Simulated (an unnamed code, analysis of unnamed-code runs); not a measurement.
# Does F_O go to the (001) surface of Ba2ZrO4?, part 2 of 2

Question: does neutral F_O prefer the (001) surface of Ba2ZrO4 or the inside, and by how much? The same defect is put at one site in each of several layers from the top towards the middle of one slab. Model: a cell of 56 host atoms with 1 O taken out and 1 F put in.

unnamed code; plane-wave PAW DFT, PBE; a slab with vacuum, neutral defects.

So far. Step 2 (The clean slab): On a dense mesh the slab's energy differs by under 1 meV an atom, so the sampling is kept; the layers are compared at one sampling, where most of this error should cancel, which was not tested. Step 3 (Does the supercell reconstruct?): Atoms end at most 0.30 Å from the small cell's positions: the larger cell lets the slab distort, and the defects are built on the new structure.

### 4. The defect, layer by layer

Level of this step: plane-wave PAW DFT, PBE, periodic cell with vacuum; relaxation of a neutral defect in a slab (unnamed code).

Each layer's defect is relaxed from random displacements. Layer 1 is shown in full.

layer1_M1.relax/input.yaml reads:

```yaml
crystal:
  lattice:
    - [8.407086, 0.0, 0.0]
    - [0.0, 8.407086, 0.0]
    - [0.0, 0.0, 24.0]
  atoms:
    - { symbol: Ba, position: [0.266859, 0.24695864, 0.72564358] }
    - { symbol: Ba, position: [0.51654688, 0.49709111, 0.27444152] }
    - { symbol: Ba, position: [0.4959735, 0.49844152, 0.442791] }
    - { symbol: Ba, position: [0.24581028, 0.24858995, 0.55725532] }
    - { symbol: Zr, position: [0.50182603, 0.49805514, 0.64266265] }
    - { symbol: Zr, position: [0.2517656, 0.2479916, 0.35740396] }
    - { symbol: O, position: [0.22276845, 0.2366523, 0.27130421] }
    - { symbol: F, position: [0.47345946, 0.48610243, 0.72876218] }
    - { symbol: O, position: [0.47461518, 0.24968953, 0.63743671] }
    - { symbol: O, position: [0.24958552, 0.52470649, 0.63763158] }
    - { symbol: O, position: [0.51320877, 0.51296915, 0.55315976] }
    - { symbol: O, position: [0.26364009, 0.262317, 0.44690105] }
    - { symbol: O, position: [0.27467767, 0.49922881, 0.35226344] }
    - { symbol: O, position: [0.49988386, 0.2244559, 0.35210486] }
    - { symbol: Ba, position: [0.25209856, 0.73267246, 0.72560857] }
    - { symbol: Ba, position: [0.50220537, 0.98234632, 0.27441708] }
    - { symbol: Ba, position: [0.50062891, 1.00335619, 0.44279392] }
    - { symbol: Ba, position: [0.25076669, 0.75321767, 0.55725822] }
    - { symbol: Zr, position: [0.50121416, 0.99742448, 0.6426525] }
    - { symbol: Zr, position: [0.25112181, 0.74737247, 0.35739476] }
    - { symbol: O, position: [0.26300792, 0.77581906, 0.27129727] }
    - { symbol: O, position: [0.5125035, 1.02649896, 0.72875235] }
    - { symbol: O, position: [0.52479254, 0.74931962, 0.64797355] }
    - { symbol: O, position: [0.24997716, 0.9744522, 0.64777748] }
    - { symbol: O, position: [0.48698027, 0.98548721, 0.55315851] }
    - { symbol: O, position: [0.23624789, 0.73596018, 0.44689896] }
    - { symbol: O, position: [0.22452692, 0.99961878, 0.3624423] }
    - { symbol: O, position: [0.49949564, 0.7745318, 0.36260528] }
    - { symbol: Ba, position: [0.75209804, 0.23268814, 0.72561274] }
    - { symbol: Ba, position: [1.00223258, 0.48234188, 0.27441706] }
    - { symbol: Ba, position: [1.00061382, 0.50335741, 0.44279116] }
    - { symbol: Ba, position: [0.75076732, 0.25321047, 0.55725137] }
    - { symbol: Zr, position: [1.00120877, 0.49743143, 0.64264847] }
    - { symbol: Zr, position: [0.7511294, 0.24737085, 0.35738937] }
    - { symbol: O, position: [0.76302672, 0.27582302, 0.27129675] }
    - { symbol: O, position: [1.01250171, 0.52645913, 0.7287536] }
    - { symbol: O, position: [1.02479988, 0.24931381, 0.64796908] }
    - { symbol: O, position: [0.7499768, 0.47446056, 0.64777596] }
    - { symbol: O, position: [0.98696637, 0.48548635, 0.553159] }
    - { symbol: O, position: [0.73627795, 0.23597938, 0.44689788] }
    - { symbol: O, position: [0.72452139, 0.49961689, 0.36243707] }
    - { symbol: O, position: [0.99950765, 0.27453788, 0.36259906] }
    - { symbol: Ba, position: [0.76687632, 0.74696317, 0.72564458] }
    - { symbol: Ba, position: [1.01654531, 0.9970944, 0.27444274] }
    - { symbol: Ba, position: [0.99596278, 0.99843021, 0.44279367] }
    - { symbol: Ba, position: [0.74580595, 0.7485951, 0.55725845] }
    - { symbol: Zr, position: [1.00182515, 0.99806786, 0.64266473] }
    - { symbol: Zr, position: [0.75175693, 0.74798695, 0.35740108] }
    - { symbol: O, position: [0.72273184, 0.73666803, 0.27130451] }
    - { symbol: O, position: [0.97344958, 0.98610659, 0.72876343] }
    - { symbol: O, position: [0.97462233, 0.74968161, 0.63744935] }
    - { symbol: O, position: [0.7495869, 1.02470742, 0.63763018] }
    - { symbol: O, position: [1.01320773, 1.01293604, 0.55316129] }
    - { symbol: O, position: [0.76363935, 0.76229311, 0.44690085] }
    - { symbol: O, position: [0.77468169, 0.99922777, 0.35226423] }
    - { symbol: O, position: [0.99987467, 0.7244504, 0.35210121] }
basis:
  ecutwfc: 420
  xc_grid: 2
hamiltonian:
  xc: pbe
kpoints:
  mp_grid: { grid: [2, 2, 1] }
magnetization:
  spin_polarized: true
  initial_magnetization: 1
  spin_locking: { lock_magnetization: hard }
scf:
  occupations: { method: fermi_dirac, width: 0.01 }
  max_iter: 80
output:
  forces: true
relax:
  f_tol: 0.03
  max_steps: 90
  random_displacement: { amplitude: 0.05, seed: 4895 }
```

On the command line:

```bash
dft run input.yaml --threads 8 --pin off --max-ram 15073MiB --backend cpu --events-out ev --progress --plain --runs-dir out
```

Numbers of over 12 decimals in the logs are rounded to 6 here.

The program printed:

```text
[...]
Crystal: 56 atoms, lattice volume = 1696.298 Å³
Basis set: ecut = 420 eV, 33125 PW (Γ), exchange–correlation on 120×120×324 points (8 copies of the dense FFT grid, shifted against one another)
Bands: 281, of which v1, the nominal top of the filled ones, is band 225 counted from 1 (224 counted from 0)
Symmetry: 1 space group operations
k-points: 4
[...]
Starting moments: Σ|m| = 1 μB on 56 of 56 sites
[...]
SCF iter   1: F=—  HF=-147042.371545 eV  |F-HF|=—  |Δ(HF+E_count)|=         —  Δρ=3.88e-2 (↑3.77e-2 ↓3.88e-2)  dr2=1.43e2  dr2_m=1.05e-2  M=1.000 μB ∫|m|=1.003 μB  β_m=0.30  ethr=3.10e-3  ⟨swp⟩=9.8  Hψ=12614  notcnv=0  defer=182
[...]
spin=Collinear: LDOS preconditioning applied to the charge; magnetization (m = ρ↑ − ρ↓) channel mixes plain (no charge-response kernel on spin).
SCF iter   2: F=—  HF=-147109.246475 eV  |F-HF|=—  |Δ(HF+E_count)|=    6.69e1  Δρ=1.71e-2 (↑1.63e-2 ↓1.71e-2)  dr2=3.72e1  dr2_m=7.26e-3  M=1.000 μB ∫|m|=1.008 μB  β_m=0.43  ethr=3.10e-3  ⟨swp⟩=3.1  Hψ=4149  notcnv=0  defer=373
[...]
SCF iter  11: F=-147150.454062 eV  HF=-147150.454063 eV  |F-HF|=9.47e-7  |Δ(HF+E_count)|=   1.55e-5  Δρ=7.90e-6 (↑7.90e-6 ↓7.61e-6)  dr2=4.58e-6  dr2_m=6.55e-9  M=1.000 μB ∫|m|=1.051 μB  ethr=1.73e-9  ⟨swp⟩=1.9  Hψ=6992  notcnv=0
SCF 1 converged in 11 iterations: F = -147150.454062 eV  dr2 = 4.58e-6
[...]
relax step   1: F+E_penalty+E_count = -147150.45406227 eV  Δ(F+E_penalty+E_count) = +0.000e0 eV  max|allowed force component| = 4.163e0 eV/Å  Δτ_max = 0.0000 Å  (11 SCF iters, dr2 threshold 2.25e-5 eV, accepted)
[...]
relax step   2: F+E_penalty+E_count = -147151.62620137 eV  Δ(F+E_penalty+E_count) = -1.172e0 eV  max|allowed force component| = 8.178e-1 eV/Å  Δτ_max = 0.1950 Å  (12 SCF iters, dr2 threshold 1.00e-4 eV, accepted)
[...]
relax step   4: F+E_penalty+E_count = -147151.92154362 eV  Δ(F+E_penalty+E_count) = -1.558e-1 eV  max|allowed force component| = 2.660e-1 eV/Å  Δτ_max = 0.1958 Å  (15 SCF iters, dr2 threshold 4.22e-5 eV, accepted)
[...]
relax step   6: F+E_penalty+E_count = -147151.92215396 eV  Δ(F+E_penalty+E_count) = +1.277e-2 eV  max|allowed force component| = 2.367e-1 eV/Å  Δτ_max = 0.1979 Å  (9 SCF iters, dr2 threshold 3.39e-6 eV, rejected (line search))
[...]
relax step   8: F+E_penalty+E_count = -147151.96661588 eV  Δ(F+E_penalty+E_count) = -1.289e-2 eV  max|allowed force component| = 6.328e-2 eV/Å  Δτ_max = 0.1000 Å  (10 SCF iters, dr2 threshold 1.07e-6 eV, accepted)
[...]
relax step  10: F+E_penalty+E_count = -147151.97379994 eV  Δ(F+E_penalty+E_count) = -7.184e-3 eV  max|allowed force component| = 3.041e-2 eV/Å  Δτ_max = 0.0398 Å  (11 SCF iters, accepted)
[...]
relax step  12: F+E_penalty+E_count = -147151.97570039 eV  Δ(F+E_penalty+E_count) = -3.946e-4 eV  max|allowed force component| = 8.143e-3 eV/Å  Δτ_max = 0.0149 Å  (10 SCF iters, accepted)
SCF converged after 10 iterations
Stability checked in part: among states of this total moment the steps that led to this state did not find it unstable. No probe was made; neither looks for a lower state of another moment (fixed_total_moment; see scf.lower_state_search)
Magnetization: 1.0000 μB (225.0000 up, 224.0000 down)
Absolute magnetization: 1.0650 μB (∫|ρ↑−ρ↓|, with the PAW one-centre terms)
[...]
Per-site moments (μB) at R_I (Å): [(0.0034207, 1.084642), (0.0015426, 1.107776), (0.000117067, 1.112275), [... 53 left out ...]
Free energy (F): -147151.975700 eV
[...]
Internal energy: -147151.975023 eV  (E = F + TS)
E sigma→0 (E₀):  -147151.975362 eV
Entropy (-TS):   -0.000677 eV (-0.012 meV/atom)
Fermi energy:    6.169382 (↑ 6.254327, ↓ 4.564980) eV
[...]
--- Forces (eV/Å), atoms counted from 1 ---
  atom   1  Ba     0.00040059     0.00000940     0.00129039
  atom   2  Ba     0.00005421    -0.00019032    -0.00038983
  [... 2 atoms left out ...]
  atom   5  Zr    -0.00062052    -0.00074110     0.00814298
  [... 2 atoms left out ...]
  atom   8  F      0.00092039    -0.00443059    -0.00681100
  atom   9  O     -0.00026880     0.00632605     0.00138276
  atom  10  O      0.00029775    -0.00030053    -0.00116382
  [... 4 atoms left out ...]
  atom  15  Ba     0.00374178    -0.00288989     0.00215150
  [... 7 atoms left out ...]
  atom  23  O      0.00068552     0.00683638    -0.00682838
  [... 5 atoms left out ...]
  atom  29  Ba     0.00119747    -0.00043167    -0.00011269
  [... 8 atoms left out ...]
  atom  38  O     -0.00113012    -0.00078712    -0.00157622
  [... 4 atoms left out ...]
  atom  43  Ba    -0.00364975    -0.00225636     0.00075390
  [... 13 atoms left out ...]
  max |Σ_I F_I| component: 5.25e-5 eV/Å
--- Relaxed structure (12 steps of the walk, 10 accepted, 0 SCFs on fresh bases) ---
  F+E_penalty+E_count = -147151.97570039 eV   max|allowed force component| = 8.143e-3 eV/Å
  atoms:
    - { symbol: Ba, position: [0.257128, 0.236716, 0.724652] }
    - { symbol: Ba, position: [0.500789, 0.510340, 0.273322] }
    [... 2 atoms left out ...]
    - { symbol: Zr, position: [0.500678, 0.500524, 0.635382] }
    [... 2 atoms left out ...]
    - { symbol: F, position: [0.500213, 0.462884, 0.732042] }
    - { symbol: O, position: [0.501102, 0.251837, 0.634086] }
    - { symbol: O, position: [0.253733, 0.497404, 0.645183] }
    [... 4 atoms left out ...]
    - { symbol: Ba, position: [0.234164, 0.749468, 0.726220] }
    [... 7 atoms left out ...]
    - { symbol: O, position: [0.500253, 0.745324, 0.654556] }
    [... 5 atoms left out ...]
    - { symbol: Ba, position: [0.743562, 0.236823, 0.724675] }
    [... 8 atoms left out ...]
    - { symbol: O, position: [0.747568, 0.498219, 0.645416] }
    [... 4 atoms left out ...]
    - { symbol: Ba, position: [0.767456, 0.749458, 0.726270] }
    [... 13 atoms left out ...]
```

Wall time 13 min (8 threads of Arm Neoverse V2, shared host); peak memory 13 GiB; 1.7 h of CPU time.

The steps of the relaxation:

```tsv
step	energy less that of the first step (eV)	largest force component (eV/Å)
1	0.0000	4.1631
2	-1.1721	0.8178
3	-1.3117	0.8214
4	-1.4675	0.2660
5	-1.4809	0.1798
6	-1.4681	0.2367
7	-1.4997	0.0766
8	-1.5126	0.0633
9	-1.5117	0.1004
10	-1.5197	0.0304
11	-1.5212	0.0341
12	-1.5216	0.0081
```

Relaxation steps 6, 9 were tried and not accepted.

The atoms that moved most (Å, from the sites as typed, ahead of the random displacement, the mean shift of all atoms taken out):

```tsv
atom	dx	dy	dz	length
O21	0.205	-0.223	0.028	0.304
F8	0.221	-0.191	0.080	0.303
O35	0.201	-0.217	0.028	0.297
O10	0.031	-0.225	0.182	0.291
O23	-0.210	-0.029	0.159	0.265
O50	0.228	-0.116	-0.020	0.257
O24	0.001	0.211	-0.141	0.254
O52	0.006	-0.218	0.107	0.243
```

Neighbours of F8 at the end:

```tsv
atom	distance (Å)
Zr5	2.341
Ba1	2.797
Ba29	2.798
O9	2.945
O10	2.954
O38	2.956
O23	3.016
Ba15	3.290
Ba43	3.297
```

All relaxations:

```tsv
layer	depth (Å)	moment (μB)	outcome	structures computed	largest displacement from the input (Å)	time
1	0.00	1	converged	12	0.30	13 min
2	1.94	1	converged	12	0.26	18 min
3	4.21	1	converged	10	0.30	13 min
```

The relaxation ends 27 meV an atom lower than the displaced start, with a largest force component of 0.0081 eV/Å.

### 5. Energies and states

Single points on the relaxed structures give the energies, all at one sampling, and show where the defect's states lie.

layer1_M1.point.pbe/input.yaml reads:

```yaml
crystal:
  lattice:
    - [8.407086, 0.0, 0.0]
    - [0.0, 8.407086, 0.0]
    - [0.0, 0.0, 24.0]
  atoms:
    - { symbol: Ba, position: [0.25712838, 0.23671555, 0.7246516] }
    - { symbol: Ba, position: [0.5007886, 0.51033963, 0.27332156] }
[... 2 atom lines left out ...]
    - { symbol: Zr, position: [0.50067827, 0.50052369, 0.63538214] }
[... 2 atom lines left out ...]
    - { symbol: F, position: [0.50021286, 0.46288401, 0.73204225] }
[... 1 atom line left out ...]
    - { symbol: O, position: [0.25373338, 0.49740391, 0.64518331] }
[... 4 atom lines left out ...]
    - { symbol: Ba, position: [0.23416402, 0.74946827, 0.72622039] }
[... 7 atom lines left out ...]
    - { symbol: O, position: [0.50025252, 0.74532356, 0.65455589] }
[... 32 atom lines left out ...]
    - { symbol: O, position: [1.00074867, 0.73353948, 0.34892501] }
basis:
  ecutwfc: 420
  xc_grid: 2
hamiltonian:
  xc: pbe
kpoints:
  mp_grid: { grid: [2, 2, 1] }
magnetization:
  spin_polarized: true
  initial_magnetization: 1
  spin_locking: { lock_magnetization: hard }
scf:
  occupations: { method: fermi_dirac, width: 0.01 }
  max_iter: 80
output:
  forces: true
  eigenvalues: true
  eigenstates: { localisation: true }
  populations: true
  efg: {}
checkpoint:
  write: "../layer1_M1.point.pbe.run"
  compress: false
  write_wavefunctions: false
  write_every: 100000
```

The program printed:

```text
[...]
Zr, Ba: output.efg is read without spin–orbit coupling, which moves field gradients at and beside such atoms by some per cent and up to a factor of two; PAW files take it under magnetization.noncollinear and magnetization.spin_orbit
[...]
Crystal: 56 atoms, lattice volume = 1696.298 Å³
Basis set: ecut = 420 eV, 33125 PW (Γ), exchange–correlation on 120×120×324 points (8 copies of the dense FFT grid, shifted against one another)
Bands: 281, of which v1, the nominal top of the filled ones, is band 225 counted from 1 (224 counted from 0)
Symmetry: 1 space group operations
[...]
k-points: 4
[...]
Starting moments: Σ|m| = 1 μB on 56 of 56 sites
[...]
SCF iter   1: F=—  HF=-147043.788230 eV  |F-HF|=—  |Δ(HF+E_count)|=         —  Δρ=3.90e-2 (↑3.77e-2 ↓3.90e-2)  dr2=1.44e2  dr2_m=1.33e-2  M=1.000 μB ∫|m|=1.007 μB  β_m=0.30  ethr=3.10e-3  ⟨swp⟩=9.2  Hψ=12324  notcnv=0  defer=178
[...]
spin=Collinear: Resta preconditioning applied to the charge; magnetization (m = ρ↑ − ρ↓) channel mixes plain (no charge-response kernel on spin).
SCF iter   2: F=—  HF=-147115.716838 eV  |F-HF|=—  |Δ(HF+E_count)|=    7.19e1  Δρ=1.92e-2 (↑1.82e-2 ↓1.92e-2)  dr2=4.77e1  dr2_m=1.41e-2  M=1.000 μB ∫|m|=1.017 μB  β_m=0.46  ethr=3.10e-3  ⟨swp⟩=3.0  Hψ=4131  notcnv=0  defer=379
[...]
SCF iter  31: F=-147151.975700 eV  HF=-147151.975700 eV  |F-HF|=9.37e-9  |Δ(HF+E_count)|=   2.09e-8  Δρ=1.51e-7 (↑1.51e-7 ↓1.32e-7)  dr2=3.35e-9  dr2_m=2.65e-11  M=1.000 μB ∫|m|=1.063 μB  ethr=1.00e-12  ⟨swp⟩=4.4  Hψ=6970  notcnv=0
SCF 1 converged in 31 iterations: F = -147151.975700 eV  dr2 = 3.35e-9
[...]
SCF converged after 31 iterations
[...]
an eigenvalue changed by more than its tolerance at an iteration that met the thresholds in force, so the SCF went on 2 times: the last check was not made
the last check of whether an eigenvalue changes by more than its tolerance under the output density was not made (no_room)
Magnetization: 1.0000 μB (225.0000 up, 224.0000 down)
Absolute magnetization: 1.0650 μB (∫|ρ↑−ρ↓|, with the PAW one-centre terms)
[...]
Per-site moments (μB) at R_I (Å): [(0.00342302, 1.084642), (0.00154258, 1.107776), (0.000117073, 1.112275), [... 53 left out ...]
Free energy (F): -147151.975700 eV
[...]
Internal energy: -147151.975022 eV  (E = F + TS)
E sigma→0 (E₀):  -147151.975361 eV
Entropy (-TS):   -0.000678 eV (-0.012 meV/atom)
Fermi energy:    6.169428 (↑ 6.254326, ↓ 4.565019) eV
[...]
--- Forces (eV/Å), atoms counted from 1 ---
  atom   1  Ba     0.00039670     0.00002857     0.00137616
  atom   2  Ba     0.00005294    -0.00020302    -0.00039098
  [... 2 atoms left out ...]
  atom   5  Zr    -0.00067435    -0.00073627     0.00815908
  [... 2 atoms left out ...]
  atom   8  F      0.00102262    -0.00445867    -0.00683958
  atom   9  O     -0.00022578     0.00634238     0.00137731
  atom  10  O      0.00031629    -0.00031176    -0.00119787
  [... 4 atoms left out ...]
  atom  15  Ba     0.00375821    -0.00289494     0.00223275
  [... 7 atoms left out ...]
  atom  23  O      0.00073388     0.00682360    -0.00684584
  [... 5 atoms left out ...]
  atom  29  Ba     0.00118210    -0.00043911    -0.00019355
  [... 8 atoms left out ...]
  atom  38  O     -0.00114898    -0.00079314    -0.00155325
  [... 4 atoms left out ...]
  atom  43  Ba    -0.00361542    -0.00225628     0.00067871
  [... 13 atoms left out ...]
  max |Σ_I F_I| component: 5.38e-5 eV/Å
--- PAW observables at the nuclei: V_zz in 10²¹ V/m², potentials from the cell's mean, atoms counted from 1 ---
  atom   1  Ba V_zz =   +13.608765   η = 0.7202   by run symmetry: allowed
            electrostatic potential = -9618.248188 V   contact ρ = 2065459.090542 e/Å³   contact ρ_s (e/Å³): all electrons +0.826710, valence +0.821041
  [... 6 lines on atoms farther from the defect left out ...]
  atom   5  Zr V_zz =    +9.459156   η = 0.1135   by run symmetry: allowed
[...]
atom   8  F  V_zz =    +1.037620   η = 0.2347   by run symmetry: allowed
[...]
atom   9  O  V_zz =    -0.957880   η = 0.8372   by run symmetry: allowed
[...]
atom  10  O  V_zz =    -1.380590   η = 0.3611   by run symmetry: allowed
[...]
atom  15  Ba V_zz =   +14.060286   η = 0.5548   by run symmetry: allowed
[...]
atom  23  O  V_zz =    -1.180824   η = 0.0398   by run symmetry: allowed
[...]
atom  29  Ba V_zz =   +13.440186   η = 0.7431   by run symmetry: allowed
[...]
atom  38  O  V_zz =    -1.385438   η = 0.3568   by run symmetry: allowed
[...]
atom  43  Ba V_zz =   +13.832064   η = 0.5487   by run symmetry: allowed
[...]
--- Band table (eV; the first three rows and the last of 8) ---
[...]
[... further k-points left out ...]
--- Löwdin populations: 56 sites ---
  site symbol       q [e]    m [muB]
     0     Ba      8.2265     0.0450
     1     Ba      8.2184     0.0294
[...]
4     Zr     10.8277     0.0689
[...]
7      F      7.6914     0.0036
     8      O      6.9050    -0.0021
     9      O      6.8918    -0.0030
[...]
14     Ba      8.2438     0.0662
[...]
22      O      6.9009    -0.0030
  [... 5 atoms left out ...]
    28     Ba      8.2297     0.0483
  [... 8 atoms left out ...]
    37      O      6.8921    -0.0030
  [... 4 atoms left out ...]
    42     Ba      8.2478     0.0702
  [... 13 atoms left out ...]
  spilling = 0.013859 (of n_electrons = 449.000000)
```

The job ended after 3.2 min (8 threads; peak memory 12 GiB).

States next to the filling edge at the first k-point, on the run's own zero (eigenstates.tsv). The participation number counts the atoms that a state is spread over, of 56; bands count from 0.

```tsv
spin	band	energy (eV)	occupation	participation	largest share on	share
down	218	2.904	1.00	14.1	O21	0.12
down	219	2.916	1.00	19.5	O7	0.11
down	220	2.922	1.00	11.8	O49	0.16
down	221	2.925	1.00	13.5	O40	0.11
down	222	2.934	1.00	13.7	O21	0.11
down	223	2.983	1.00	12.4	O42	0.14
down	224	6.085	0.00	13.0	F8	0.12
down	225	6.177	0.00	13.0	Ba44	0.11
down	226	6.230	0.00	9.9	Zr47	0.15
down	227	6.319	0.00	9.8	Zr6	0.15
down	228	6.817	0.00	23.1	Ba4	0.08
up	221	2.924	1.00	13.4	O40	0.11
up	222	2.931	1.00	13.7	O21	0.11
up	223	2.980	1.00	12.4	O42	0.14
up	224	5.890	1.00	9.3	F8	0.17
up	225	6.093	1.00	10.0	Ba44	0.13
up	226	6.122	1.00	9.8	Zr47	0.15
up	227	6.319	0.00	9.8	Zr6	0.15
up	228	6.816	0.00	23.1	Ba4	0.08
up	229	7.099	0.00	22.5	Zr5	0.10
up	230	7.104	0.00	30.2	Zr5	0.08
up	231	7.348	0.00	25.4	Ba15	0.08
```

Löwdin populations of the atoms near the centre, and their excess over far atoms of the same element, which can also hold differences between inequivalent host sites (the log counts sites from 0):

```tsv
atom	distance from the centre (Å)	electrons	excess
F8	0.31	7.691	-
Zr5	2.26	10.828	0.004
O10	2.73	6.892	-0.112
Ba1	2.78	8.226	0.000
O23	2.82	6.901	-0.103
Ba15	2.99	8.244	0.017
O9	3.02	6.905	-0.099
O38	3.05	6.892	-0.112
```

The atoms' spheres hold 0.12 of the 1 μB, none over 0.03 μB.

Isotropic hyperfine couplings from the contact spin densities (Fermi contact term with core polarisation, no dipolar part), the largest:

```tsv
atom	isotope	distance from the centre (Å)	contact spin density (e/Å³)	A (MHz)
Ba43	137Ba	3.32	1.16	86.1
Ba15	137Ba	2.99	1.10	81.6
F8	19F	0.31	0.119	74.3
Ba29	137Ba	3.09	0.877	65.0
Ba1	137Ba	2.78	0.827	61.3
Ba16	137Ba	11.70	0.615	45.6
Ba2	137Ba	10.93	0.613	45.4
Ba44	137Ba	12.30	0.611	45.3
Ba30	137Ba	11.63	0.605	44.8
Zr47	91Zr	6.08	-0.121	7.5
```

Against the clean slab and O (O2 molecule) and F (F2 molecule):

```tsv
layer	depth (Å)	total moment (μB)	formation energy (eV)	against the deepest layer (eV)
1	0.00	1	-0.42	-0.22
2	1.94	1	0.55	0.75
3	4.21	1	-0.20	0.00
```

### 6. What came out

- highest less deepest of the layers obtained (PBE): -0.22 eV
- layer of the lowest energy (PBE): 1

**Reading.** Under PBE F_O is 0.22 eV lower in layer 1 than in layer 3, 4.2 Å down, so it segregates to the surface. At 600 K the Boltzmann factor between the best layer and the deepest is about 69 a site, entropy of vibration left out. The two deepest layers differ by 0.75 eV, so it has not levelled off: the slab is too thin, or the sites are unlike. The clean slab's gap at this sampling is 2.75 eV. Limits: neutral states alone; one site a layer, which need not be the same crystallographic site in every layer, at most four layers; one defect on one side of the slab, 8.4 Å from its images and with no dipole correction; the deepest layer of so thin a slab is not yet bulk, and the thickness was not varied; the in-plane lattice is the database's, not relaxed here; no adsorbates, no temperature.

[Logs are printed without paths, hosts, clocks, repeated set-up lines and the standing remarks that a program may print on its own settings, such as how far it seeks lower states.]

[Hosts, paths, dates, database ids (printed as entryN), source tags and the programs' standing remarks are cut or masked in the printed files.]

[Maps of the electrostatic potential energy from the unnamed code leave out the sawtooth potential of an applied field or a dipole correction, so their vacuum need not be flat.]
